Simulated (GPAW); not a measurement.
## Ge: optical spectrum from first principles

Aim: the dielectric function of Ge, and the optical constants that follow from it.

Program: GPAW 26.7.0. Level of theory: DFT, PBE, plane-wave PAW (GPAW data sets), scalar-relativistic, RPA, optical limit. Results are calculated unless marked as measured.

Report form: the programs' logs are mostly left out.

### Step 1. The structure

It takes space group Fd-3m (No. 227, cubic). The conventional cell has a = 5.658 Å, b = 5.658 Å, c = 5.658 Å, α = 90.00°, β = 90.00°, γ = 90.00°. Nearest to Ge lie 4 Ge at 2.45 Å.

### Step 2. Ground state

The self-consistent density comes first; it also tells whether there is a gap, which decides the occupations and the need for a Drude term.

This step: DFT, PBE, plane-wave PAW (GPAW data sets), scalar-relativistic, ground state (GPAW 26.7.0).

Contents of gs.py:

```python
from ase import Atoms
from ase.dft.bandgap import bandgap
from gpaw import GPAW, PW, FermiDirac

atoms = Atoms(['Ge', 'Ge'],
              cell=[[0.000000000000, 2.828910000000, 2.828910000000],
                    [2.828910000000, 0.000000000000, 2.828910000000],
                    [2.828910000000, 2.828910000000, 0.000000000000]],
              scaled_positions=[[0.750000000000, 0.750000000000, 0.750000000000],
                                [0.500000000000, 0.500000000000, 0.500000000000]],
              pbc=[True, True, True])
atoms.calc = GPAW(mode=PW(500), xc='PBE', kpts={'size': (7, 7, 7), 'gamma': True},
                  occupations=FermiDirac(0.05), maxiter=150, txt='gs.txt')
print('energy (eV)', atoms.get_potential_energy())
print('Fermi level (eV)', atoms.calc.get_fermi_level())
print('valence electrons', atoms.calc.get_number_of_electrons())
print('gap (eV)', bandgap(atoms.calc, output=None)[0])
print('direct gap (eV)', bandgap(atoms.calc, direct=True, output=None)[0])
atoms.calc.write('gs.gpw')
```

Command:

```bash
$ OMP_NUM_THREADS=1 python gs.py
```

Run time: 3.9 s. Hardware: 1 thread of Arm Neoverse V2, shared host; peak memory 0.13 GiB.

Numbers from this step:

```
energy       : -8.983 eV
Fermi energy : 6.050 eV
electrons    : 8
```

The gap, 0.09 eV, is so small that the occupations stay smeared, and the carriers that the smearing makes get a Drude term.

### Step 3. Bands for the response

At the fixed density, many empty bands are solved on the mesh of the response, since the spectrum sums over them.

This step: DFT, PBE, plane-wave PAW (GPAW data sets), scalar-relativistic, bands at fixed density (GPAW 26.7.0).

Contents of nscf.py:

```python
from ase.dft.bandgap import bandgap
from gpaw import GPAW, FermiDirac

calc = GPAW('gs.gpw').fixed_density(kpts={'size': (16, 16, 16), 'gamma': True}, nbands=34, convergence={'bands': 28},
                                    occupations=FermiDirac(0.05), txt='nscf.txt')
print('gap (eV)', bandgap(calc, output=None)[0])
print('direct gap (eV)', bandgap(calc, direct=True, output=None)[0])
print('top band over the Fermi level (eV)', min(calc.get_eigenvalues(kpt=k)[27] for k in range(len(calc.get_ibz_k_points()))) - calc.get_fermi_level())
calc.write('full.gpw', mode='all')
```

Command:

```bash
$ OMP_NUM_THREADS=1 python nscf.py
```

Elapsed: 87 s, on 1 thread; peak memory 0.25 GiB.

### Step 4. Dielectric function, RPA

Local fields let the induced charge screen the field inside the cell, which as a rule lowers ε, most along directions where the density is uneven.

This step: DFT, PBE, plane-wave PAW (GPAW data sets), scalar-relativistic, RPA, optical limit (GPAW 26.7.0).

Contents of df.py:

```python
from gpaw.response.df import DielectricFunction

df = DielectricFunction('full.gpw', frequencies={'type': 'nonlinear', 'domega0': 0.03, 'omega2': 8},
                        ecut=50,
                        eta=0.1,
                        nbands=28,
                        rate=0.2,
                        txt='df.txt')
for direction in ['x']:
    df.get_dielectric_function(xc='RPA', direction=direction, filename=f'df_{direction}.csv')
```

Command:

```bash
$ OMP_NUM_THREADS=1 python df.py
```

The job ended after 13 s (1 thread; peak memory 0.19 GiB).

Numbers from this step:

| Property | Result |
| --- | --- |
| main peak of the optical conductivity above 1 eV, first axis | 3.788 eV |
| centre of weight of the strongest loss peak in the window | 16.48 eV |

Some rows of df_x.csv (energy; Re and Im without local fields; Re and Im with them):

```text
0.000000, 93.140448, -0.000000, 91.989834, -0.000000
0.555532, 17.792992, 2.374429, 16.594376, 2.352889
1.143969, 22.975895, 4.378890, 21.564268, 4.263678
1.768324, 14.105159, 15.786940, 12.791353, 15.461939
2.431988, 13.378515, 16.470586, 11.882892, 15.926978
3.138794, 11.833301, 16.197886, 9.531321, 14.258069
3.893091, -8.330850, 24.190084, -6.719488, 22.911934
4.699832, -7.034751, 10.535007, -6.670135, 9.717335
5.564682, -8.929310, 9.310698, -7.317479, 9.417774
6.494155, -4.717633, 3.890698, -4.216083, 3.614203
7.495775, -3.658915, 1.810541, -3.487828, 1.773937
8.578281, -2.884202, 1.852924, -2.474597, 1.882871
9.751884, -1.806073, 1.430241, -1.424062, 1.321927
11.028587, -1.411443, 0.805901, -1.154481, 0.892871
12.422601, -0.840788, 0.519586, -0.640663, 0.563440
13.950874, -0.417667, 0.327441, -0.294381, 0.348522
15.633783, -0.150643, 0.222187, -0.015191, 0.284949
17.496047, 0.088446, 0.153361, 0.165284, 0.245536
19.567954, 0.301943, 0.085806, 0.318931, 0.118658
21.887015, 0.429841, 0.073345, 0.466899, 0.109427
24.500258, 0.539148, 0.048373, 0.562655, 0.106218
```

The Im ε, E ∥ x has structure finer than the step of the table below, so its rows give means over 1 eV, whole bins alone (the curve runs from 0.619 to 26.4 eV). Peaks (eV: height): 1.6: 22.8, 2.9: 19.4, 3.8: 31.5, 4.2: 23.3.

Im ε, E ∥ x against photon energy; means over each step:

photon energy (eV), Im ε, E ∥ x and a bar:
```
        2       15.8 ######################
        3       16.7 #######################
        4       21.7 ##############################
        5        9.6 #############
        6        5.3 #######
        7        3.1 ####
        8        1.9 ##
        9        1.5 ##
       10        1.1 #
       11        0.8 #
       12        0.6 #
       13        0.5 #
       14        0.4 
       15        0.3 
       16        0.3 
       17        0.3 
       18        0.2 
       19        0.2 
       20        0.1 
       21        0.1 
       22        0.1 
       23        0.1 
       24        0.1 
       25        0.1
```

Re ε, E ∥ x against photon energy:

photon energy (eV), Re ε, E ∥ x and a bar from the least value:
```
        1       19.9 ##############################
        2       13.6 #######################
        3        6.8 ###############
        4       -3.1 ####
        5       -4.0 ###
        6       -6.7 
        7       -4.1 ###
        8       -2.2 #####
        9       -2.1 #####
       10       -1.7 ######
       11       -1.1 ######
       12       -0.8 #######
       13       -0.5 #######
       14       -0.3 #######
       15       -0.1 #######
       16        0.1 ########
       17        0.1 ########
       18        0.2 ########
       19        0.2 ########
       20        0.4 ########
       21        0.4 ########
       22        0.5 ########
       23        0.5 ########
       24        0.5 ########
       25        0.6 ########
       26        0.6 ########
```

The reflectivity at normal incidence, E ∥ x by photon energy; read off at these points:

photon energy (eV), reflectivity at normal incidence, E ∥ x (%) and a bar:
```
     1.00       41.8 ##################
     1.50       49.9 #####################
     2.00       42.7 ##################
     2.50       43.3 ##################
     3.00       43.9 ###################
     3.50       48.5 #####################
     3.85       62.8 ###########################
     4.00       56.1 ########################
     4.42       69.4 ##############################
     4.50       67.0 #############################
     5.00       52.0 ######################
     5.50       58.6 #########################
     6.00       68.8 #############################
     6.12       70.0 ##############################
     6.50       60.0 ##########################
     7.00       58.8 #########################
     7.38       68.6 #############################
     7.50       68.4 #############################
     8.00       52.9 #######################
     8.50       53.7 #######################
     9.00       60.7 ##########################
     9.50       54.6 #######################
    10.00       55.3 ########################
    10.50       52.5 ######################
    11.00       51.0 ######################
    11.50       52.7 ######################
    12.00       51.0 ######################
    12.50       47.3 ####################
    13.00       46.1 ####################
    13.50       45.9 ###################
    14.00       43.4 ##################
    14.50       37.7 ################
    15.00       32.0 #############
    15.50       27.0 ###########
    16.00       20.7 ########
    16.50       22.7 #########
    17.00       18.3 #######
    17.50       14.9 ######
    18.00       15.2 ######
    18.50       11.9 #####
    19.00       11.9 ####
    19.50        8.1 ###
    20.00        6.3 ##
    20.50        5.7 ##
    21.00        4.9 #
    21.50        4.0 #
    22.00        3.5 #
    22.50        3.2 #
    23.00        2.8 
    23.50        2.6 
    24.00        2.3 
    24.50        2.1 
    25.00        2.0 
    25.50        1.9 
    26.00        1.6
```

The loss function −Im 1/ε at q → 0, E ∥ x has structure finer than the step of the table below, so its rows give means over 0.5 eV, whole bins alone (the curve runs from 0.619 to 26.4 eV). Peaks (eV: height): 15.73: 3.57, 16.54: 3.58.

The loss function −Im 1/ε at q → 0, E ∥ x by energy loss; means over each step:

energy loss (eV), loss function −Im 1/ε at q → 0, E ∥ x and a bar:
```
      1.0       0.01 
      1.5       0.02 
      2.0       0.04 
      2.5       0.04 
      3.0       0.05 
      3.5       0.04 
      4.0       0.04 
      4.5       0.05 
      5.0       0.09 #
      5.5       0.07 #
      6.0       0.07 #
      6.5       0.12 #
      7.0       0.12 #
      7.5       0.12 #
      8.0       0.22 ##
      8.5       0.21 ##
      9.0       0.23 ##
      9.5       0.31 ###
     10.0       0.31 ###
     10.5       0.40 ###
     11.0       0.44 ####
     11.5       0.51 ####
     12.0       0.65 ######
     12.5       0.79 #######
     13.0       0.98 #########
     13.5       1.20 ###########
     14.0       1.74 ###############
     14.5       2.40 #####################
     15.0       2.81 #########################
     15.5       3.33 #############################
     16.0       3.12 ############################
     16.5       3.39 ##############################
     17.0       3.25 #############################
     17.5       2.85 #########################
     18.0       2.84 #########################
     18.5       2.31 ####################
     19.0       1.94 #################
     19.5       1.13 ##########
     20.0       0.92 ########
     20.5       0.83 #######
     21.0       0.65 ######
     21.5       0.53 #####
     22.0       0.47 ####
     22.5       0.46 ####
     23.0       0.40 ###
     23.5       0.37 ###
     24.0       0.32 ###
     24.5       0.32 ###
     25.0       0.29 ##
     25.5       0.25 ##
     26.0       0.21 ##
```

The Im ε, E ∥ x has structure finer than the step of the table below, so its rows give means over 0.5 eV, whole bins alone (the curve runs from 0.619 to 26.4 eV). Peaks (eV: height): without local fields 1.59: 23.4, 2.86: 20.9, 3.76: 36.0; with local fields 1.59: 22.8, 2.86: 19.4, 3.76: 31.5, 4.24: 23.3.

Table of Im ε, E ∥ x by photon energy; means over each step:

| photon energy (eV) | without local fields | with local fields |
| --- | --- | --- |
| 1.0 | 5.01 | 4.91 |
| 1.5 | 15.9 | 15.4 |
| 2.0 | 14.7 | 14.2 |
| 2.5 | 16.2 | 15.5 |
| 3.0 | 18.0 | 16.3 |
| 3.5 | 24.9 | 21.0 |
| 4.0 | 25.2 | 23.0 |
| 4.5 | 13.7 | 13.4 |
| 5.0 | 10.6 | 9.33 |
| 5.5 | 9.43 | 9.09 |
| 6.0 | 4.57 | 4.61 |
| 6.5 | 3.82 | 3.55 |
| 7.0 | 3.42 | 3.40 |
| 7.5 | 1.86 | 1.81 |
| 8.0 | 2.24 | 1.91 |
| 8.5 | 2.05 | 1.96 |
| 9.0 | 1.42 | 1.38 |
| 9.5 | 1.34 | 1.25 |
| 10.0 | 1.13 | 1.16 |
| 10.5 | 0.941 | 0.908 |
| 11.0 | 0.829 | 0.877 |
| 11.5 | 0.659 | 0.680 |
| 12.0 | 0.593 | 0.596 |
| 12.5 | 0.506 | 0.554 |
| 13.0 | 0.426 | 0.482 |
| 13.5 | 0.365 | 0.412 |
| 14.0 | 0.328 | 0.345 |
| 14.5 | 0.322 | 0.328 |
| 15.0 | 0.277 | 0.326 |
| 15.5 | 0.244 | 0.296 |
| 16.0 | 0.230 | 0.314 |
| 16.5 | 0.179 | 0.284 |
| 17.0 | 0.155 | 0.256 |
| 17.5 | 0.149 | 0.251 |
| 18.0 | 0.121 | 0.229 |
| 18.5 | 0.107 | 0.191 |
| 19.0 | 0.0900 | 0.160 |
| 19.5 | 0.0864 | 0.123 |
| 20.0 | 0.0998 | 0.135 |
| 20.5 | 0.0873 | 0.134 |
| 21.0 | 0.0762 | 0.118 |
| 21.5 | 0.0767 | 0.112 |
| 22.0 | 0.0736 | 0.111 |
| 22.5 | 0.0679 | 0.117 |
| 23.0 | 0.0612 | 0.109 |
| 23.5 | 0.0545 | 0.106 |
| 24.0 | 0.0512 | 0.0998 |
| 24.5 | 0.0485 | 0.104 |
| 25.0 | 0.0435 | 0.0973 |
| 25.5 | 0.0374 | 0.0866 |
| 26.0 | 0.0377 | 0.0782 |

Optical constants at common wavelengths, from n + ik = √ε:

| wavelength (nm) | n | k | R (%) | 1/α |
| --- | --- | --- | --- | --- |
| 1550 | 4.61 | 0.313 | 41.6 | 393 nm |
| 532 | 4.16 | 1.804 | 44.3 | 23 nm |
| 450 | 4.11 | 2.218 | 47.0 | 16 nm |
| 405 | 3.49 | 2.030 | 42.5 | 16 nm |
| 365 | 4.03 | 2.348 | 47.7 | 12 nm |
| 308 | 2.87 | 3.272 | 55.3 | 7.5 nm |
| 248 | 1.71 | 2.625 | 52.0 | 7.5 nm |

A polished face would reflect 44 % of daylight and look light grey (CIE x = 0.307, y = 0.322 under D65).

### Step 5. Results

* main peak of the optical conductivity above 1 eV, first axis: 3.79 eV
* centre of weight of the strongest loss peak in the window, first axis: 16.5 eV

In words: At this level (PBE, RPA) Ge is a semimetal or has a tiny gap, with few carriers whose number hangs on mesh and smearing,; it reflects 43 % at 550 nm. A polished face would reflect 44 % of daylight and look light grey (CIE x = 0.307, y = 0.322 under D65). The carriers' damping of 0.2 eV is typed, not computed; it shapes the response at the lowest energies. The sum runs over mesh points, so small or evenly spaced maxima can still be ripples of the mesh. The curves end at 26 eV, about where the summed bands run out. The gap is so small that the smearing puts carriers across it; at a true gap they would be absent, and excitons are missing too. GPAW's carrier term has the form −ωp²/(ω + i·rate)², which damps like twice the rate and fails at low energy, so the curves leave the lowest energies out.

[Machine, clock and banner lines and Python warnings are left out of the logs.]

[Logs are printed without paths, hosts, clocks, repeated set-up lines and the standing remarks that a program may print on its own settings, such as how far it seeks lower states.]

[Hosts, paths, dates, database ids (printed as entryN), source tags and the programs' standing remarks are cut or masked in the printed files.]
